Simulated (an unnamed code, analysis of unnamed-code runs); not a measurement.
## Monovacancy in Ni: vacancy formation, PBE

Aim: the vacancy formation of the monovacancy in Ni, to be set beside the measurement. Set-up: PBE, 64-site cell, measured lattice, 420 eV, k: 3x3x3 Gamma-centred. The model is a cell of 64 host atoms with 1 Ni taken out. The formation energy is the energy of the cell with the vacancy less that of the same number of atoms in the perfect cell.

**The experiment.** Vacancy formation energy: 1.6 eV (“Anomalous Diffusion along Metal/Ceramic Interfaces”, 2018, arxiv:1807.04708). The calculation is set beside it at the end.

Program: the unnamed code. Level of theory: plane-wave PAW DFT, PBE; relaxation of all atoms of a defect supercell. Results are calculated unless marked as measured.

## (1) Set-up

The cell holds 63 atoms: 63 Ni. Its edges and angles: a = 9.967 Å, b = 9.967 Å, c = 9.967 Å, α = 60.0°, β = 60.0°, γ = 60.0°. It derives from Ni (space group Fm-3m). Nearest the centre at fractional (0.500, 0.500, 0.500): Ni31 at 2.49 Å, Ni54 at 2.49 Å, Ni27 at 2.49 Å, Ni28 at 2.49 Å, Ni40 at 2.49 Å, Ni45 at 2.49 Å, Ni39 at 2.49 Å, Ni57 at 2.49 Å.

The host's primitive cell comes from a first run (plane-wave PAW DFT, PBE; relaxation of the host's atoms at the measured cell): vectors of 2.492, 2.492 and 2.492 Å. That is 10.94 Å³ an atom. The supercell is built on it.

## (2) Relaxation, charge 0

Every later number rests on the structure around the defect, so the atoms are relaxed at the host's lattice first.

The input, relax/input.yaml:

```yaml
relax:
  f_tol: 0.02
  max_steps: 80
  escape_saddle: false
crystal:
  lattice:
    - [0.0, 7.04774, 7.04774]
    - [7.04774, 0.0, 7.04774]
    - [7.04774, 7.04774, 0.0]
  atoms:
    - { symbol: Ni, position: [0.0, 0.0, 0.0], spin: 0.7 }
    - { symbol: Ni, position: [0.0, 0.0, 0.25], spin: 0.7 }
    - { symbol: Ni, position: [0.0, 0.0, 0.5], spin: 0.7 }
    - { symbol: Ni, position: [0.0, 0.0, 0.75], spin: 0.7 }
    - { symbol: Ni, position: [0.0, 0.25, 0.0], spin: 0.7 }
    - { symbol: Ni, position: [0.0, 0.25, 0.25], spin: 0.7 }
    - { symbol: Ni, position: [0.0, 0.25, 0.5], spin: 0.7 }
    - { symbol: Ni, position: [0.0, 0.25, 0.75], spin: 0.7 }
    - { symbol: Ni, position: [0.0, 0.5, 0.0], spin: 0.7 }
    - { symbol: Ni, position: [0.0, 0.5, 0.25], spin: 0.7 }
    - { symbol: Ni, position: [0.0, 0.5, 0.5], spin: 0.7 }
    - { symbol: Ni, position: [0.0, 0.5, 0.75], spin: 0.7 }
    - { symbol: Ni, position: [0.0, 0.75, 0.0], spin: 0.7 }
    - { symbol: Ni, position: [0.0, 0.75, 0.25], spin: 0.7 }
    - { symbol: Ni, position: [0.0, 0.75, 0.5], spin: 0.7 }
    - { symbol: Ni, position: [0.0, 0.75, 0.75], spin: 0.7 }
    - { symbol: Ni, position: [0.25, 0.0, 0.0], spin: 0.7 }
    - { symbol: Ni, position: [0.25, 0.0, 0.25], spin: 0.7 }
    - { symbol: Ni, position: [0.25, 0.0, 0.5], spin: 0.7 }
    - { symbol: Ni, position: [0.25, 0.0, 0.75], spin: 0.7 }
    - { symbol: Ni, position: [0.25, 0.25, 0.0], spin: 0.7 }
    - { symbol: Ni, position: [0.25, 0.25, 0.25], spin: 0.7 }
    - { symbol: Ni, position: [0.25, 0.25, 0.5], spin: 0.7 }
    - { symbol: Ni, position: [0.25, 0.25, 0.75], spin: 0.7 }
    - { symbol: Ni, position: [0.25, 0.5, 0.0], spin: 0.7 }
    - { symbol: Ni, position: [0.25, 0.5, 0.25], spin: 0.7 }
    - { symbol: Ni, position: [0.25, 0.5, 0.5], spin: 0.7 }
    - { symbol: Ni, position: [0.25, 0.5, 0.75], spin: 0.7 }
    - { symbol: Ni, position: [0.25, 0.75, 0.0], spin: 0.7 }
    - { symbol: Ni, position: [0.25, 0.75, 0.25], spin: 0.7 }
    - { symbol: Ni, position: [0.25, 0.75, 0.5], spin: 0.7 }
    - { symbol: Ni, position: [0.25, 0.75, 0.75], spin: 0.7 }
    - { symbol: Ni, position: [0.5, 0.0, 0.0], spin: 0.7 }
    - { symbol: Ni, position: [0.5, 0.0, 0.25], spin: 0.7 }
    - { symbol: Ni, position: [0.5, 0.0, 0.5], spin: 0.7 }
    - { symbol: Ni, position: [0.5, 0.0, 0.75], spin: 0.7 }
    - { symbol: Ni, position: [0.5, 0.25, 0.0], spin: 0.7 }
    - { symbol: Ni, position: [0.5, 0.25, 0.25], spin: 0.7 }
    - { symbol: Ni, position: [0.5, 0.25, 0.5], spin: 0.7 }
    - { symbol: Ni, position: [0.5, 0.25, 0.75], spin: 0.7 }
    - { symbol: Ni, position: [0.5, 0.5, 0.0], spin: 0.7 }
    - { symbol: Ni, position: [0.5, 0.5, 0.25], spin: 0.7 }
    - { symbol: Ni, position: [0.5, 0.5, 0.75], spin: 0.7 }
    - { symbol: Ni, position: [0.5, 0.75, 0.0], spin: 0.7 }
    - { symbol: Ni, position: [0.5, 0.75, 0.25], spin: 0.7 }
    - { symbol: Ni, position: [0.5, 0.75, 0.5], spin: 0.7 }
    - { symbol: Ni, position: [0.5, 0.75, 0.75], spin: 0.7 }
    - { symbol: Ni, position: [0.75, 0.0, 0.0], spin: 0.7 }
    - { symbol: Ni, position: [0.75, 0.0, 0.25], spin: 0.7 }
    - { symbol: Ni, position: [0.75, 0.0, 0.5], spin: 0.7 }
    - { symbol: Ni, position: [0.75, 0.0, 0.75], spin: 0.7 }
    - { symbol: Ni, position: [0.75, 0.25, 0.0], spin: 0.7 }
    - { symbol: Ni, position: [0.75, 0.25, 0.25], spin: 0.7 }
    - { symbol: Ni, position: [0.75, 0.25, 0.5], spin: 0.7 }
    - { symbol: Ni, position: [0.75, 0.25, 0.75], spin: 0.7 }
    - { symbol: Ni, position: [0.75, 0.5, 0.0], spin: 0.7 }
    - { symbol: Ni, position: [0.75, 0.5, 0.25], spin: 0.7 }
    - { symbol: Ni, position: [0.75, 0.5, 0.5], spin: 0.7 }
    - { symbol: Ni, position: [0.75, 0.5, 0.75], spin: 0.7 }
    - { symbol: Ni, position: [0.75, 0.75, 0.0], spin: 0.7 }
    - { symbol: Ni, position: [0.75, 0.75, 0.25], spin: 0.7 }
    - { symbol: Ni, position: [0.75, 0.75, 0.5], spin: 0.7 }
    - { symbol: Ni, position: [0.75, 0.75, 0.75], spin: 0.7 }
basis:
  ecutwfc: 420
  xc_grid: 2
hamiltonian:
  xc: pbe
kpoints:
  mp_grid: { grid: [3, 3, 3] }
magnetization:
  spin_polarized: true
scf:
  occupations: { method: methfessel_paxton, width: 0.1 }
  max_iter: 120
output:
  forces: true
checkpoint:
  write: "../relax.run"
  compress: false
  write_wavefunctions: true
  write_every: 100000
```

Started as:

```bash
$ dft run input.yaml --threads 8 --pin off --max-ram 14131MiB --backend cpu --events-out ev --progress --plain --runs-dir out
```

Numbers of over 12 decimals in the logs are rounded to 6 here.

The log of the run:

```text
[... repeated set-up lines and file paths are left out, and long positions are rounded to six places ...]
Engine: dft, aarch64-unknown-linux-gnu
Pseudopotentials: kind: paw
Pseudopotential: Ni, paw, valence charge 18, recommended cutoff 420 eV (normal), Ni.paw
Functional definition: PBE
  parameter kappa = 0.804
  parameter beta = 0.066725
  exchange = pbe_x(kappa = kappa, mu = beta*pi^2/3)
  correlation = pbe_c(beta = beta)
Crystal: 63 atoms, lattice volume = 700.132 Å³
Basis set: ecut = 420 eV, 13635 PW (Γ), exchange–correlation on 144×144×144 points (8 copies of the dense FFT grid, shifted against one another)
Bands: 707, of which v1, the nominal top of the filled ones, is band 567 counted from 1 (566 counted from 0)
Symmetry: 48 space group operations
Space group: Fm-3m (ITA 225), of the structure as read, at distance tolerance 8.9e-5 Å
Magnetic group: BNS 225.116 (UNI 1618), of the structure as read, at distance tolerance 8.9e-5 Å
k-points: 4 of 27
Non-local potential: Ni, projectors of the file, l = 0: 3, l = 1: 2, l = 2: 3, l = 3: 1
PAW form: soft (Blöchl's): semilocal exchange-correlation on the pseudo side does not see the compensation charge
PAW one-centre angular grid: Ni, 590 points (default); XC on 64 Gauss nodes
Initial density: superposition of atomic densities (chi_scale 0.1, normalization cell)
Starting moments: Σ|m| = 44.1 μB on 63 of 63 sites
Initial wavefunctions: pseudopotential atomic-orbital guess
Functional: x = pbe(κ = 0.804, μ = 0.219515), c = pbe(β = 0.066725)
iter 1 solved again at ethr=2.46e-3 eV; its pass at ethr=3.10e-3 eV (dr2=2.79e1 eV) is discarded
SCF iter   1: F=—  HF=-367850.205472 eV  |F-HF|=—  |Δ(HF+E_count)|=         —  Δρ=7.18e-2 (↑1.28e-2 ↓7.18e-2)  dr2=2.79e1  dr2_m=6.62e0  M=49.464 μB ∫|m|=51.609 μB  β_m=0.30  ethr=2.46e-3  ⟨swp⟩=2.0  Hψ=23988  notcnv=0
Mixer restart at iter 1: flushing history
preconditioner: auto → Kerker (q_TF=auto, 2.957 Å⁻¹)  [metal: Δε(μ)=0.006 eV  Ē_g=8.068 eV  σ=0.100 eV  W_gap=0.03  n_scr=306 (ndim 8)  ℏωp=35.2 eV  f_vac=0.003  D(μ)=98.97/eV (n_scr^D=1470)]
spin=Collinear: Kerker preconditioning applied to the charge; magnetization (m = ρ↑ − ρ↓) channel mixes plain (no charge-response kernel on spin).
SCF iter   2: F=—  HF=-367849.284108 eV  |F-HF|=—  |Δ(HF+E_count)|=   9.21e-1  Δρ=3.05e-2 (↑3.05e-2 ↓2.07e-2)  dr2=1.91e0  dr2_m=3.37e0  M=48.587 μB ∫|m|=51.493 μB  β_m=0.33  ethr=2.46e-3  ⟨swp⟩=2.5  Hψ=9203  notcnv=0
SCF iter   3: F=—  HF=-367869.566964 eV  |F-HF|=—  |Δ(HF+E_count)|=    2.03e1  Δρ=2.65e-2 (↑2.65e-2 ↓1.03e-2)  dr2=2.67e0  dr2_m=1.45e0  M=47.458 μB ∫|m|=51.320 μB  β_m=0.57  ethr=1.69e-4  ⟨swp⟩=2.0  Hψ=8739  notcnv=0  defer=870
SCF iter   4: F=—  HF=-367897.112166 eV  |F-HF|=—  |Δ(HF+E_count)|=    2.75e1  Δρ=1.78e-2 (↑1.78e-2 ↓1.41e-2)  dr2=5.04e0  dr2_m=6.52e-2  M=45.301 μB ∫|m|=50.811 μB  β_m=0.82  ethr=1.69e-4  ⟨swp⟩=2.4  Hψ=8659  notcnv=0  defer=870
SCF iter   5: F=—  HF=-367901.392580 eV  |F-HF|=—  |Δ(HF+E_count)|=    4.28e0  Δρ=1.36e-2 (↑9.73e-3 ↓1.36e-2)  dr2=2.41e0  dr2_m=2.95e-2  M=44.149 μB ∫|m|=50.210 μB  β_m=0.59  ethr=1.69e-4  ⟨swp⟩=2.1  Hψ=9277  notcnv=0  defer=875
SCF iter   6: F=—  HF=-367901.082675 eV  |F-HF|=—  |Δ(HF+E_count)|=   3.10e-1  Δρ=2.11e-3 (↑1.90e-3 ↓2.11e-3)  dr2=2.98e-1  dr2_m=8.14e-4  M=44.126 μB ∫|m|=50.203 μB  β_m=0.71  ethr=1.69e-4  ⟨swp⟩=2.0  Hψ=9062  notcnv=0  defer=880
SCF iter   7: F=—  HF=-367901.108527 eV  |F-HF|=—  |Δ(HF+E_count)|=         —  Δρ=1.39e-3 (↑1.14e-3 ↓1.39e-3)  dr2=4.08e-2  dr2_m=4.46e-3  M=43.998 μB ∫|m|=50.136 μB  β_m=0.71  ethr=2.63e-5  ⟨swp⟩=2.0  Hψ=7239  notcnv=0  defer=880
Mixer restart at iter 7: flushing history
SCF iter   8: F=—  HF=-367901.108308 eV  |F-HF|=—  |Δ(HF+E_count)|=   2.19e-4  Δρ=1.52e-3 (↑8.51e-4 ↓1.52e-3)  dr2=3.52e-2  dr2_m=2.22e-3  M=43.936 μB ∫|m|=50.071 μB  β_m=0.69  ethr=3.60e-6  ⟨swp⟩=2.0  Hψ=9221  notcnv=0  defer=880
SCF iter   9: F=—  HF=-367901.105706 eV  |F-HF|=—  |Δ(HF+E_count)|=   2.60e-3  Δρ=1.07e-3 (↑7.41e-4 ↓1.07e-3)  dr2=2.17e-2  dr2_m=9.18e-4  M=43.970 μB ∫|m|=50.107 μB  β_m=0.41  ethr=3.10e-6  ⟨swp⟩=2.0  Hψ=7999  notcnv=0  defer=880
SCF iter  10: F=—  HF=-367901.102611 eV  |F-HF|=—  |Δ(HF+E_count)|=   3.10e-3  Δρ=3.48e-4 (↑2.99e-4 ↓3.48e-4)  dr2=5.46e-3  dr2_m=5.52e-5  M=43.958 μB ∫|m|=50.093 μB  β_m=0.50  ethr=1.91e-6  ⟨swp⟩=2.2  Hψ=6922  notcnv=0  defer=880
SCF iter  11: F=—  HF=-367901.101650 eV  |F-HF|=—  |Δ(HF+E_count)|=   9.61e-4  Δρ=2.36e-4 (↑1.61e-4 ↓2.36e-4)  dr2=1.39e-3  dr2_m=1.08e-4  M=43.943 μB ∫|m|=50.079 μB  β_m=0.75  ethr=4.82e-7  ⟨swp⟩=2.0  Hψ=7702  notcnv=0  defer=880
SCF iter  12: F=—  HF=-367901.101892 eV  |F-HF|=—  |Δ(HF+E_count)|=   2.42e-4  Δρ=2.74e-4 (↑1.00e-4 ↓2.74e-4)  dr2=1.13e-3  dr2_m=1.22e-4  M=43.965 μB ∫|m|=50.102 μB  β_m=0.87  ethr=1.23e-7  ⟨swp⟩=2.0  Hψ=8588  notcnv=0  defer=880
SCF iter  13: F=—  HF=-367901.101928 eV  |F-HF|=—  |Δ(HF+E_count)|=   3.60e-5  Δρ=4.16e-4 (↑1.52e-4 ↓4.16e-4)  dr2=1.33e-3  dr2_m=1.32e-4  M=43.966 μB ∫|m|=50.105 μB  β_m=0.61  ethr=9.96e-8  ⟨swp⟩=2.0  Hψ=7937  notcnv=0  defer=880
SCF iter  14: F=—  HF=-367901.101808 eV  |F-HF|=—  |Δ(HF+E_count)|=   1.19e-4  Δρ=6.03e-5 (↑2.90e-5 ↓6.03e-5)  dr2=3.40e-5  dr2_m=7.68e-6  M=43.962 μB ∫|m|=50.101 μB  β_m=0.64  ethr=9.96e-8  ⟨swp⟩=2.0  Hψ=7908  notcnv=0  defer=880
SCF iter  15: F=—  HF=-367901.101821 eV  |F-HF|=—  |Δ(HF+E_count)|=   1.26e-5  Δρ=3.74e-5 (↑1.61e-5 ↓3.74e-5)  dr2=1.39e-5  dr2_m=2.81e-6  M=43.961 μB ∫|m|=50.100 μB  β_m=0.68  ethr=3.00e-9  ⟨swp⟩=2.0  Hψ=9298  notcnv=0  defer=880
SCF iter  16: F=—  HF=-367900.847016 eV  |F-HF|=—  |Δ(HF+E_count)|=         —  Δρ=1.74e-3 (↑1.12e-3 ↓1.74e-3)  dr2=3.66e-3  dr2_m=1.20e-2  M=44.496 μB ∫|m|=50.585 μB  β_m=0.68  ethr=1.22e-9  ⟨swp⟩=2.0  Hψ=9524  notcnv=0  defer=880
Mixer restart at iter 16: flushing history
iteration 16: the input's own smearing fills from here on; a Gaussian of 0.1 eV has filled iterations ahead of it
SCF iter  17: F=—  HF=-367900.851647 eV  |F-HF|=—  |Δ(HF+E_count)|=   4.63e-3  S|Δr|=    0.00e0  Δρ=2.95e-3 (↑1.03e-3 ↓2.95e-3)  dr2=9.63e-2  dr2_m=1.09e-2  M=44.560 μB ∫|m|=50.687 μB  β_m=0.60  ethr=1.22e-9  ⟨swp⟩=3.1  Hψ=14270  notcnv=0  defer=880  recentre
SCF iter  18: F=—  HF=-367900.855957 eV  |F-HF|=—  |Δ(HF+E_count)|=   4.31e-3  S|Δr|=    0.00e0  Δρ=4.87e-3 (↑1.18e-3 ↓4.87e-3)  dr2=2.65e-1  dr2_m=2.72e-2  M=44.576 μB ∫|m|=50.705 μB  β_m=0.39  ethr=1.22e-9  ⟨swp⟩=4.4  Hψ=19090  notcnv=0  defer=880
SCF iter  19: F=—  HF=-367900.850259 eV  |F-HF|=—  |Δ(HF+E_count)|=   5.70e-3  S|Δr|=    0.00e0  Δρ=1.07e-3 (↑3.27e-4 ↓1.07e-3)  dr2=9.95e-3  dr2_m=1.32e-3  M=44.635 μB ∫|m|=50.799 μB  β_m=0.33  ethr=1.22e-9  ⟨swp⟩=3.6  Hψ=14697  notcnv=0  defer=880
SCF iter  20: F=—  HF=-367900.849953 eV  |F-HF|=—  |Δ(HF+E_count)|=   3.06e-4  S|Δr|=    0.00e0  Δρ=4.29e-4 (↑1.06e-4 ↓4.29e-4)  dr2=1.65e-3  dr2_m=2.14e-4  M=44.655 μB ∫|m|=50.835 μB  β_m=0.27  ethr=1.22e-9  ⟨swp⟩=3.0  Hψ=11730  notcnv=0  defer=880
SCF iter  21: F=—  HF=-367900.849916 eV  |F-HF|=—  |Δ(HF+E_count)|=   3.73e-5  S|Δr|=    0.00e0  Δρ=1.69e-4 (↑6.39e-5 ↓1.69e-4)  dr2=2.25e-4  dr2_m=3.82e-5  M=44.659 μB ∫|m|=50.844 μB  β_m=0.25  ethr=1.22e-9  ⟨swp⟩=2.0  Hψ=9356  notcnv=0  defer=880
SCF iter  22: F=—  HF=-367900.849912 eV  |F-HF|=—  |Δ(HF+E_count)|=   4.02e-6  S|Δr|=    0.00e0  Δρ=7.40e-5 (↑4.26e-5 ↓7.40e-5)  dr2=2.23e-5  dr2_m=1.30e-5  M=44.660 μB ∫|m|=50.849 μB  β_m=0.33  ethr=1.22e-9  ⟨swp⟩=2.0  Hψ=9353  notcnv=0  defer=880
SCF iter  23: F=—  HF=-367900.849926 eV  |F-HF|=—  |Δ(HF+E_count)|=   1.40e-5  S|Δr|=    0.00e0  Δρ=6.60e-5 (↑2.44e-5 ↓6.60e-5)  dr2=3.81e-5  dr2_m=5.50e-6  M=44.658 μB ∫|m|=50.856 μB  β_m=0.26  ethr=1.22e-9  ⟨swp⟩=2.0  Hψ=7703  notcnv=0  defer=880
SCF iter  24: F=-367900.849923 eV  HF=-367900.849926 eV  |F-HF|=2.91e-6  |Δ(HF+E_count)|=   5.56e-7  S|Δr|=    0.00e0  Δρ=2.48e-5 (↑1.39e-5 ↓2.48e-5)  dr2=4.48e-6  dr2_m=1.01e-6  M=44.658 μB ∫|m|=50.858 μB  ethr=8.82e-10  ⟨swp⟩=2.0  Hψ=15079  notcnv=0
SCF 1 converged in 24 iterations: F = -367900.849923 eV  dr2 = 4.48e-6
  greatest PAW one-centre occupation: 1.001 electrons in one spin orbital (limit 2), on the Ni atom at site 53 (counted from 0), in its partial waves of l = 1
relax step   1: F+E_penalty+E_count = -367900.84992349 eV  Δ(F+E_penalty+E_count) = +0.000e0 eV  max|allowed force component| = 1.439e-1 eV/Å  Δτ_max = 0.0000 Å  (24 SCF iters, dr2 threshold 1.00e-5 eV, accepted)
[... the SCF cycles and remarks between the steps are left out from here to the last step ...]
relax step   2: F+E_penalty+E_count = -367900.87273234 eV  Δ(F+E_penalty+E_count) = -2.281e-2 eV  max|allowed force component| = 9.924e-2 eV/Å  Δτ_max = 0.0085 Å  (17 SCF iters, dr2 threshold 1.29e-6 eV, accepted)
relax step   3: F+E_penalty+E_count = -367900.89093397 eV  Δ(F+E_penalty+E_count) = -1.820e-2 eV  max|allowed force component| = 4.841e-3 eV/Å  Δτ_max = 0.0180 Å  (21 SCF iters, dr2 threshold 6.16e-7 eV, accepted)
iter 1 solved again at ethr=8.83e-12 eV; its pass at ethr=3.10e-3 eV (dr2=1.00e-7 eV) is discarded
SCF iter   1: F=—  HF=-367900.890934 eV  |F-HF|=—  |Δ(HF+E_count)|=         —  Δρ=3.08e-6 (↑2.18e-6 ↓3.08e-6)  dr2=1.01e-7  dr2_m=1.48e-8  M=44.620 μB ∫|m|=50.832 μB  β_m=0.30  ethr=8.83e-12  ⟨swp⟩=1.0  Hψ=15624  notcnv=0  defer=568
SCF iter   2: F=—  HF=-367900.890934 eV  |F-HF|=—  |Δ(HF+E_count)|=   1.46e-8  S|Δr|=    0.00e0  Δρ=5.92e-6 (↑1.73e-6 ↓5.92e-6)  dr2=4.10e-7  dr2_m=4.32e-8  M=44.620 μB ∫|m|=50.832 μB  β_m=0.30  ethr=8.83e-12  ⟨swp⟩=2.0  Hψ=7180  notcnv=0  defer=568
SCF iter   3: F=-367900.890934 eV  HF=-367900.890934 eV  |F-HF|=5.59e-9  |Δ(HF+E_count)|=   1.02e-8  S|Δr|=    0.00e0  Δρ=1.33e-6 (↑1.33e-6 ↓1.16e-6)  dr2=1.75e-8  dr2_m=4.50e-9  M=44.620 μB ∫|m|=50.832 μB  ethr=8.82e-12  ⟨swp⟩=2.0  Hψ=14975  notcnv=0
SCF 4 converged in 3 iterations: F = -367900.890934 eV  dr2 = 1.75e-8
relax step   4: F+E_penalty+E_count = -367900.89093405 eV  Δ(F+E_penalty+E_count) = -7.276e-8 eV  max|allowed force component| = 4.843e-3 eV/Å  Δτ_max = 0.0000 Å  (3 SCF iters, accepted)
NSCF: frozen V_eff on 4 k-points
the band table was solved once a step of the walk had ended and its energy, with any forces and stress, was formed, with the checks that follow a solve (17125 applications of the Hamiltonian). They found nothing against the state; [...]
SCF converged after 3 iterations
Stability not checked: this state was not tested for a lower state beside it, because cold or Methfessel-Paxton smearing, or corrected tetrahedra, fill the levels in a way that the test cannot read (fill_not_monotonic; see scf.lower_state_search)
Magnetization: 44.6203 μB (589.3101 up, 544.6899 down)
Absolute magnetization: 50.8860 μB (∫|ρ↑−ρ↓|, with the PAW one-centre terms)
Spin contamination: 0.5373 ħ² per cell (⟨S²⟩ above its minimum at these occupations)
Per-site moments (μB) at R_I (Å): [(0.740814, 1.028453), (0.747644, 1.027243), (0.769179, 1.027243), [... 60 left out ...]
Free energy (F): -367900.890934 eV
Harris-Foulkes:  -367900.890934 eV  (|F-HF|=5.59e-9)
Internal energy: -367900.908684 eV  (E = F + TS)
E sigma→0 (E₀):  -367900.895372 eV
Entropy (-TS):   0.017750 eV (0.282 meV/atom)
Fermi energy:    17.704071 eV
--- Per-component energies (eV) ---
  E_band       = -18445.642553
  E_kinetic    = 17751.345621
  E_local      = -220748.633691  (includes V_loc(G=0)·N_el)
  E_nonlocal   = 40036.996189
  E_hartree    = 92231.953681
  E_xc         = -5334.200513
  E_vxc        = -6877.803819  (∫ρ·V_xc dr)
  E_paw        = -102664.583728  (= ΣΔE_a)
  E_vpaw       = -33071.493736  (= ΣTr[D̂ρ^β])
  E_aug_tail   = 0.037748  (compensation charges beyond the density's cutoff)
  E_ewald      = -189173.823991
  E_smearing   = 0.017750  (= −TS)
  E_closure    = 0.000000  (closes the sum)
  Σ components = -367900.890934   (vs F -367900.890934, Δ=0.00e0)
--- Forces (eV/Å), atoms counted from 1 ---
  atom   1  Ni     0.00000000    -0.00000000     0.00000000
  atom   2  Ni     0.00171628     0.00171628     0.00000000
  [... 24 atoms left out ...]
  atom  27  Ni     0.00000000    -0.00031619    -0.00031619
  atom  28  Ni     0.00031619    -0.00000000    -0.00031619
  [... 2 atoms left out ...]
  atom  31  Ni     0.00031619    -0.00031619    -0.00000000
  [... 7 atoms left out ...]
  atom  39  Ni    -0.00031619    -0.00000000    -0.00031619
  atom  40  Ni    -0.00000000     0.00031619    -0.00031619
  [... 2 atoms left out ...]
  atom  43  Ni     0.00031619     0.00031619     0.00000000
  [... 1 atom left out ...]
  atom  45  Ni     0.00000000    -0.00031619     0.00031619
  atom  46  Ni     0.00031619    -0.00000000     0.00031619
  [... 7 atoms left out ...]
  atom  54  Ni    -0.00031619     0.00031619     0.00000000
  [... 3 atoms left out ...]
  atom  58  Ni     0.00000000     0.00031619     0.00031619
  [... 5 atoms left out ...]
  max |Σ_I F_I| component: 3.03e-18 eV/Å
--- Band table (eV; the first three rows and the last of 8) ---
  k-point 0 ↑: bands = ["-86.0340", "-86.0302", "-86.0302", "-86.0302", [... 699 left out ...] "30.5496", "31.9687", "31.9838", "31.9838"]
  k-point 1 ↑: bands = ["-86.0330", "-86.0311", "-86.0300", "-86.0300", [... 699 left out ...] "30.3000", "30.3064", "30.8219", "30.8338"]
  [... further k-points left out ...]
--- Relaxed structure (4 steps of the walk, 4 accepted, 0 SCFs on fresh bases) ---
  F+E_penalty+E_count = -367900.89093405 eV   max|allowed force component| = 4.843e-3 eV/Å
  atoms:
    - { symbol: Ni, position: [0, 0, 0] }
    - { symbol: Ni, position: [0, 0, 0.250147] }
    [... 24 atoms left out ...]
    - { symbol: Ni, position: [0.252663, 0.500000, 0.500000] }
    - { symbol: Ni, position: [0.252663, 0.500000, 0.747337] }
    [... 2 atoms left out ...]
    - { symbol: Ni, position: [0.252663, 0.747337, 0.500000] }
    [... 7 atoms left out ...]
    - { symbol: Ni, position: [0.500000, 0.252663, 0.500000] }
    - { symbol: Ni, position: [0.500000, 0.252663, 0.747337] }
    [... 2 atoms left out ...]
    - { symbol: Ni, position: [0.500000, 0.500000, 0.747337] }
    [... 1 atom left out ...]
    - { symbol: Ni, position: [0.500000, 0.747337, 0.252663] }
    - { symbol: Ni, position: [0.500000, 0.747337, 0.500000] }
    [... 7 atoms left out ...]
    - { symbol: Ni, position: [0.747337, 0.252663, 0.500000] }
    [... 3 atoms left out ...]
    - { symbol: Ni, position: [0.747337, 0.500000, 0.500000] }
    [... 5 atoms left out ...]
```

Wall time 11 min (8 threads of Arm Neoverse V1, shared host); peak memory 9.6 GiB.

[end of part 1 of 2]

[Logs are printed without paths, hosts, clocks, repeated set-up lines and the standing remarks that a program may print on its own settings, such as how far it seeks lower states.]

[Hosts, paths, dates, database ids (printed as entryN), source tags and the programs' standing remarks are cut or masked in the printed files.]

[For some hosts the program warned that the k-mesh of the response run may be too coarse for force constants and the static dielectric constant; such warnings are not shown here.]
